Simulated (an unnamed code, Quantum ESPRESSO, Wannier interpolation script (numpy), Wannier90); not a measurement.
## MoP: intrinsic spin Hall effect

How well does MoP turn a charge current into a spin current?

Calculated with the unnamed code; PBEsol, plane waves, spinors with spin–orbit coupling; Wannier interpolation.

Most raw output is cut from this account.

## 1. The starting structure

Symmetry: P-6m2, No. 187, hexagonal system. Conventional cell: a = 3.223 Å, b = 3.223 Å, c = 3.191 Å, α = 90.00°, β = 90.00°, γ = 120.00°. Mo has 6 P at 2.45 Å nearest. Nearest to P lie 6 Mo at 2.45 Å. Farther neighbours are not listed.

The cell is taken from the Crystallography Open Database. 

## 2. SCF on spinors

A spin Hall current needs spin–orbit coupling here, so the states are spinors from the start. The run fixes the density and the energy scale for the windows of the Wannier step. A path through the zone is solved too, as a test for the model.

File input.yaml:

```yaml
crystal:
  lattice:
    - [3.223, 0.0, 0.0]
    - [-1.6115, 2.7911998764, 0.0]
    - [0.0, 0.0, 3.191]
  atoms:
    - { symbol: Mo, position: [0.0, 0.0, 0.0] }
    - { symbol: P, position: [0.3333333333, 0.6666666667, 0.5] }
kpoints:
  mp_grid: { grid: [8, 8, 7] }
  band_path:
    path:
      - [0.0, 0.0, 0.0]
      - [0.5, 0.0, 0.0]
      - [0.3333333333, 0.3333333333, 0.0]
      - [0.0, 0.0, 0.0]
      - [0.0, 0.0, 0.5]
      - [0.5, 0.0, 0.5]
    npoints: 15
scf:
  occupations: { method: fermi_dirac, width: 0.05 }
  n_extra_bands: 17
  max_iter: 120
hamiltonian:
  xc: pbesol
magnetization:
  noncollinear: true
  spin_orbit: true
output:
  write_bands: true
  eigenvalues: true
checkpoint:
  write: ck
basis:
  ecutwfc: "800 eV"
```

Command:

```console
$ dft run input.yaml --threads 2 --pin off --max-ram 6144MiB --backend cpu --events-out ev --progress --plain --runs-dir out
```

Wall time 40 s (2 threads of Arm Neoverse N1, shared host); peak memory 0.55 GiB.

This step gave:

```
Fermi energy : 17.22 eV
```

The run, held to time reversal, converged; its Fermi energy lies at 17.22 eV on this program's zero.

## 3. Wannier functions

Hall sums need up to millions of k-points, far too many to solve directly. Wannier functions carry the Hamiltonian from a coarse mesh to any point. States in the frozen window are kept exactly on the mesh, and the wide outer window gives the s and p orbitals states to project on.

Trial orbitals: Mo 5s, Mo 5p, Mo 4d, P 3s and P 3p (26 spinor functions). The windows are counted from the Fermi energy of the run before: outer to 42.1 eV above it, frozen to 3.0 eV.

input.yaml, the sections that differ from step 2:

```yaml
kpoints:
  mp_grid: { grid: [8, 8, 7] }
checkpoint:
  read: ck
output:
  wannier:
    kmesh: [5, 5, 4]
    projections:
      - { species: Mo, l: s, shell: 5 }
      - { species: Mo, l: p, shell: 5 }
      - { species: Mo, l: d, shell: 4 }
      - { species: P, l: s, shell: 3 }
      - { species: P, l: p, shell: 3 }
    seedname: w
    disentanglement: { window: [3.09, 59.34], frozen_window: [3.09, 20.22] }
# crystal, scf, hamiltonian, magnetization, basis: as in step 2
```

Run time: 83 s. Hardware: 2 threads; peak memory 0.89 GiB.

The run warns that some states missed the solver's threshold; the test on the path below shows whether that reached the model.

The run wrote the overlaps, projections and energies for the next step.

## 4. Berry-phase sums

The spin Berry curvature peaks sharply where spin–orbit coupling splits states near the Fermi energy, so the sum is repeated on finer meshes, and a temperature smooths the occupation step.

A script picks the subspace from the projections, lowers the spread by a short descent, and takes spin and orbital operators from the orthonormalised projections. Pairs of states closer than 0.02 eV are damped in the spin and orbital sums (the key broadening serves the optics alone). Meshes are rounded to multiples of the Wannier mesh, and the results are averaged over the point group, which imposes its zeros and equalities. The tops of the windows are set anew from the energies on the Wannier mesh. 

File berry.in:

```
seed = w
model = projections
fermi_energy = 17.21648
temperature = 300
threads = 2
electrons = 11
meshes = 30 30 24  60 60 48  95 95 76
reduce_mesh = true
outer_window = 3.09 58.33
frozen_window = 3.09 20.22
subspace_iterations = 15
spread_steps = 150
start = atomic
broadening = 0.1
plane = -0.5 -0.5 -0.0  1 0 0  0 1 0
plane_points = 61
node_window = 0.2
node_mesh = 14
bands_file = bands.tsv
path = 0 0 0  0.5 0 0  0.33333333 0.33333333 0  0 0 0  0 0 0.5  0.5 0 0.5
check_window = 1.5
```

Command:

```console
$ python berry.py berry.in
```

It took 2 min on 2 threads; peak memory 0.41 GiB.

Counting electrons on the dense mesh moves the Fermi energy by -84 meV from the typed one; the mesh and smearing of the self-consistent run and the miss of the model all enter. All sums of the script use the moved value.

The model follows the run's bands within 1.5 eV of the Fermi energy to 23 meV r.m.s. and 177 meV at worst, inside the 50 and 400 meV that were set as limits.

Wannier model against the run's bands. Electronic bands along the path, in eV, zero at the Fermi level of the self-consistent run; # counts the bands kept:

| point | #7 | #8 | #9 | #10 | #11 | #12 | #13 | #14 |
| --- | --- | --- | --- | --- | --- | --- | --- | --- |
| Γ | -0.76 | -0.76 | 0.17 | 0.17 | 0.27 | 0.27 | 4.85 | 4.85 |
| 0.47 of the way | -2.58 | -2.57 | -0.12 | -0.11 | 1.71 | 1.72 | 3.01 | 3.01 |
| M | -1.40 | -1.32 | -0.49 | -0.48 | 1.49 | 1.57 | 2.48 | 2.55 |
| 0.47 of the way | -1.13 | -1.06 | -1.00 | -0.98 | 0.99 | 1.01 | 1.88 | 1.95 |
| K | -1.68 | -1.61 | -0.23 | -0.09 | 0.55 | 0.56 | 0.67 | 0.81 |
| 0.53 of the way | -2.50 | -2.50 | -0.41 | -0.37 | 1.54 | 1.59 | 2.51 | 2.67 |
| Γ | -0.76 | -0.76 | 0.17 | 0.17 | 0.27 | 0.27 | 4.85 | 4.85 |
| 0.47 of the way | -1.20 | -1.19 | -1.19 | -1.08 | -0.48 | -0.48 | 4.89 | 4.93 |
| A | -1.83 | -1.83 | -1.69 | -1.69 | 1.26 | 1.26 | 2.86 | 2.86 |
| 0.47 of the way | -2.33 | -2.33 | -0.67 | -0.67 | 1.58 | 1.58 | 2.47 | 2.49 |
| L | -1.14 | -1.13 | 1.40 | 1.41 | 1.77 | 1.78 | 4.01 | 4.07 |

The same for DFT:

| point | #7 | #8 | #9 | #10 | #11 | #12 | #13 | #14 |
| --- | --- | --- | --- | --- | --- | --- | --- | --- |
| Γ | -0.76 | -0.76 | 0.17 | 0.17 | 0.27 | 0.27 | 4.06 | 4.06 |
| M | -1.32 | -1.32 | -0.48 | -0.48 | 1.64 | 1.64 | 2.30 | 2.30 |
| K | -1.63 | -1.55 | -0.21 | -0.06 | 0.60 | 0.61 | 0.65 | 0.80 |
| Γ | -0.76 | -0.76 | 0.17 | 0.17 | 0.27 | 0.27 | 4.06 | 4.06 |
| A | -1.83 | -1.83 | -1.69 | -1.69 | 1.26 | 1.26 | 2.86 | 2.86 |
| L | -1.14 | -1.14 | 1.36 | 1.36 | 1.77 | 1.77 | 3.50 | 3.50 |

On the meshes from coarse to fine the spin Hall component z:xy at 300 K reads 245, 272 and 270 (hbar/e) S/cm. The last step changes it by under 1 %.

T = 300 K, mesh [95, 95, 76]. Table of spin Hall conductivity by shift of the Fermi energy, zero at the neutral filling; values in (hbar/e) S/cm:

| shift of the Fermi energy (eV) | z:xy | x:yz | y:zx |
| --- | --- | --- | --- |
| -1.50 | -101 | -139 | -257 |
| -1.35 | -35.7 | -310 | -219 |
| -1.20 | -5.4 | -368 | -248 |
| -1.05 | 35 | -220 | -180 |
| -0.95 | 53.1 | -44.2 | -109 |
| -0.80 | 87.2 | 248 | 236 |
| -0.65 | 72.6 | 289 | 275 |
| -0.50 | 125 | 366 | 286 |
| -0.35 | 176 | 383 | 192 |
| -0.20 | 214 | 311 | 72 |
| -0.05 | 255 | 257 | 23.6 |
| 0.00 | 270 | 242 | 15.9 |
| 0.05 | 288 | 228 | 6.5 |
| 0.20 | 334 | 184 | -29.4 |
| 0.35 | 360 | 172 | -39.6 |
| 0.50 | 271 | 145 | -42.9 |
| 0.65 | 207 | 58.1 | 0.2 |
| 0.80 | 71.9 | -5.3 | -24.2 |
| 0.95 | -11 | -14.7 | -72.8 |
| 1.05 | -65.1 | -34.2 | -62.4 |
| 1.20 | -217 | -58.2 | 11.9 |
| 1.35 | -129 | 4.4 | 102 |
| 1.50 | -7.9 | -85.5 | 167 |

The orbital current is built from atom-centred L of all projected shells; its size, and at times its sign, hang on that choice and on the model.

T = 300 K, mesh [95, 95, 76]. The orbital Hall conductivity by shift of the Fermi energy, zero at the neutral filling; values in (hbar/e) S/cm:

| shift of the Fermi energy (eV) | z:xy | x:yz | y:zx |
| --- | --- | --- | --- |
| -1.50 | 2837 | 2367 | 2540 |
| -1.35 | 2912 | 2525 | 2680 |
| -1.20 | 2920 | 2646 | 2788 |
| -1.05 | 2897 | 2784 | 2883 |
| -0.95 | 2859 | 2828 | 2939 |
| -0.80 | 2782 | 2808 | 3011 |
| -0.65 | 2659 | 2812 | 3092 |
| -0.50 | 2492 | 2779 | 3172 |
| -0.35 | 2318 | 2681 | 3221 |
| -0.20 | 2134 | 2564 | 3267 |
| -0.05 | 1966 | 2491 | 3297 |
| 0.00 | 1916 | 2474 | 3301 |
| 0.05 | 1865 | 2459 | 3303 |
| 0.20 | 1704 | 2423 | 3308 |
| 0.35 | 1591 | 2393 | 3323 |
| 0.50 | 1574 | 2363 | 3312 |
| 0.65 | 1321 | 2322 | 3506 |
| 0.80 | 848 | 2278 | 3949 |
| 0.95 | 666 | 2217 | 4160 |
| 1.05 | 622 | 2164 | 4229 |
| 1.20 | 530 | 2032 | 4357 |
| 1.35 | 384 | 1798 | 4722 |
| 1.50 | -61.6 | 1524 | 4875 |

Sign(Ω) log10(1 + |Ω|/Å²), Ω along z of the filled states over k along [1.0, 0.0, 0.0] and k along [0.0, 1.0, 0.0].

Ten even steps from '_' (-1.98) to '@' (1.98), each cell a mean:
```
==++++++++==------====++++++++========++****####**++========
====++++++++++======++++++++++==========**##%%%%##**++======
======++++++++++++++++++++++++========++**##%%@@@@%%##**++==
++========++++++++++++++++++++========++**##%%@@@@@@%%##**++
**++========++++++++++++++++++==========++####%%@@@@@@%%##**
**++============++++++++++++++==========++**####%%%%%%%%####
**++++====================================++++**************
++++==============++==========++++============++++++++++++++
==================++++++======++++++========================
==================++++++++====++++++++++====================
================++++++++++++==++++++++++++==================
++++++++++++++++++============++============++++++++++++++++
++++++++++++++++++++++========++++========++++++++++++++++++
++++++++++++++++++++++++======++++++======++++++++++++++++++
==============++++++++++++====++++++++++==++++++++++++++====
--------------====++++++++++++++++++++++++++++++++++++====--
::::........::::--==++++++++++==============++++++++++++==--
--::..______..::--==++++++++++==================++++++++==--
==--::..______..::--==++++++++====================++++++++==
++==--::..____..::--==++++++++========================++++++
++++++==--::....::--++++++++++==========++++++==========++++
++++++++==--::::----==++++++++========++++******++========++
```
Columns: k along [1.0, 0.0, 0.0] from -0.5 to 0.5; rows upwards: k along [0.0, 1.0, 0.0] from -0.5 to 0.5.

Touching points found near the Fermi energy:

| k1 | k2 | k3 | lower band of the model | E - EF (eV) | Chern number (0: line or unresolved) |
| --- | --- | --- | --- | --- | --- |
| 0.2 | 0 | 0 | 11 | 0.042 | 0 |
| 0 | -0.2 | 0 | 11 | 0.042 | 0 |
| 0.2 | -0.2 | 0 | 11 | 0.042 | 0 |
| -0.2 | 0 | 0 | 11 | 0.042 | 0 |
| -0.2 | 0.2 | 0 | 11 | 0.042 | 0 |

## 5. A variant

One choice of the model is changed to see whether the results hang on it: no averaging over the point group.

File berry.in:

```
seed = w
model = projections
fermi_energy = 17.21648
temperature = 300
threads = 2
electrons = 11
meshes = 30 30 24
outer_window = 3.09 58.33
frozen_window = 3.09 20.22
subspace_iterations = 15
spread_steps = 150
start = atomic
broadening = 0.1
symmetrise = false
reduce_mesh = false
bands_file = bands.tsv
path = 0 0 0  0.5 0 0  0.33333333 0.33333333 0  0 0 0  0 0 0.5  0.5 0 0.5
check_window = 1.5
```

Command:

```console
$ python berry.py berry.in
```

Wall time 61 s (2 threads); peak memory 0.41 GiB.

Read from the output:

| Quantity | Value |
| --- | --- |
| gauge-invariant spread | 22.37 Å² |
| miss along the path near the Fermi energy, r.m.s. | 0.02313 eV |
| miss along the path near the Fermi energy, largest | 0.1775 eV |
| total spread | 28.43 Å² |

On the same mesh the spin Hall value goes from 245 to 239 (hbar/e) S/cm, a change of 2.4 %, so on this mesh it hardly hangs on this choice.

## 6. A variant

One choice of the model is changed to see whether the results hang on it: a higher frozen window.

berry.in: that of step 5 with these lines changed.

```diff
@@ -6,5 +6,5 @@
 electrons = 11
-meshes = 30 30 24
+meshes = 30 30 24  60 60 48
+reduce_mesh = true
 outer_window = 3.09 58.33
-frozen_window = 3.09 20.22
 subspace_iterations = 15
@@ -13,4 +13,3 @@
 broadening = 0.1
-symmetrise = false
-reduce_mesh = false
+frozen_window = 3.09 23.22
 bands_file = bands.tsv
```

Command:

```console
$ python berry.py berry.in
```

Elapsed: 63 s, on 2 threads; peak memory 0.41 GiB.

Read from the output:

* gauge-invariant spread: 24.25 Å²
* miss along the path near the Fermi energy, r.m.s.: 0.02067 eV
* miss along the path near the Fermi energy, largest: 0.1103 eV
* total spread: 30.95 Å²

On the same mesh the spin Hall value goes from 272 to 282 (hbar/e) S/cm, a change of 3.6 %, so on this mesh it hardly hangs on this choice.

## 7. By hand

The volume an atom is 14.35 Å³, and its cube root, d = 2.43 Å, serves as a length scale. One conductance quantum over that length gives (e²/h)/d = 3.874×10⁻⁵ S / 2.43×10⁻⁸ cm = 1594 S/cm. The computed 270 (ħ/e) × S/cm is 0.17 of that. For a sample with a resistivity of 50 μΩ cm (σ = 2×10⁴ S/cm, a value assumed for the example) the spin Hall angle, θ = (2e/ħ) σ_s/σ, would be 2 × 270/20000 = 2.7 %; authors who leave out the factor 2 quote half of that.

## 8. Summary of results

```yaml
spin_hall_conductivity_z_xy_spin_current_field_at_300_k: 270 (hbar/e) S/cm
orbital_hall_conductivity_z_xy_at_300_k_atom_centred_l_of_all_projected_shells: 1916 (hbar/e) S/cm
wannier_functions: 26, miss along the path 23 meV r.m.s. near the Fermi energy
```

In words: The spin Hall conductivity z:xy is 270 (hbar/e) S/cm. Within ±1.0 eV this spin Hall component is largest in size, about 374, with the Fermi energy shifted by 0.30 eV; away from zero shift the mesh wasn't checked. The curvature on the map reaches about 115 Å². Only the intrinsic part is computed; wherever there are carriers, scattering adds side-jump and skew parts of either sign.

[Logs and program files are shortened in this print: banners, set-up blocks, solver, clock and traceback lines can be left out without a mark of their own.]

[Logs are printed without paths, hosts, clocks, repeated set-up lines and the standing remarks that a program may print on its own settings, such as how far it seeks lower states.]

[Hosts, paths, dates, database ids (printed as entryN), source tags and the programs' standing remarks are cut or masked in the printed files.]

[Where a cell is said to come from a database of computed structures, the database is the Materials Project.]

[Lattice constants of own cells that a recipe calls measured were typed without a cited source.]

[This study's Quantum ESPRESSO runs used version 7.5.]
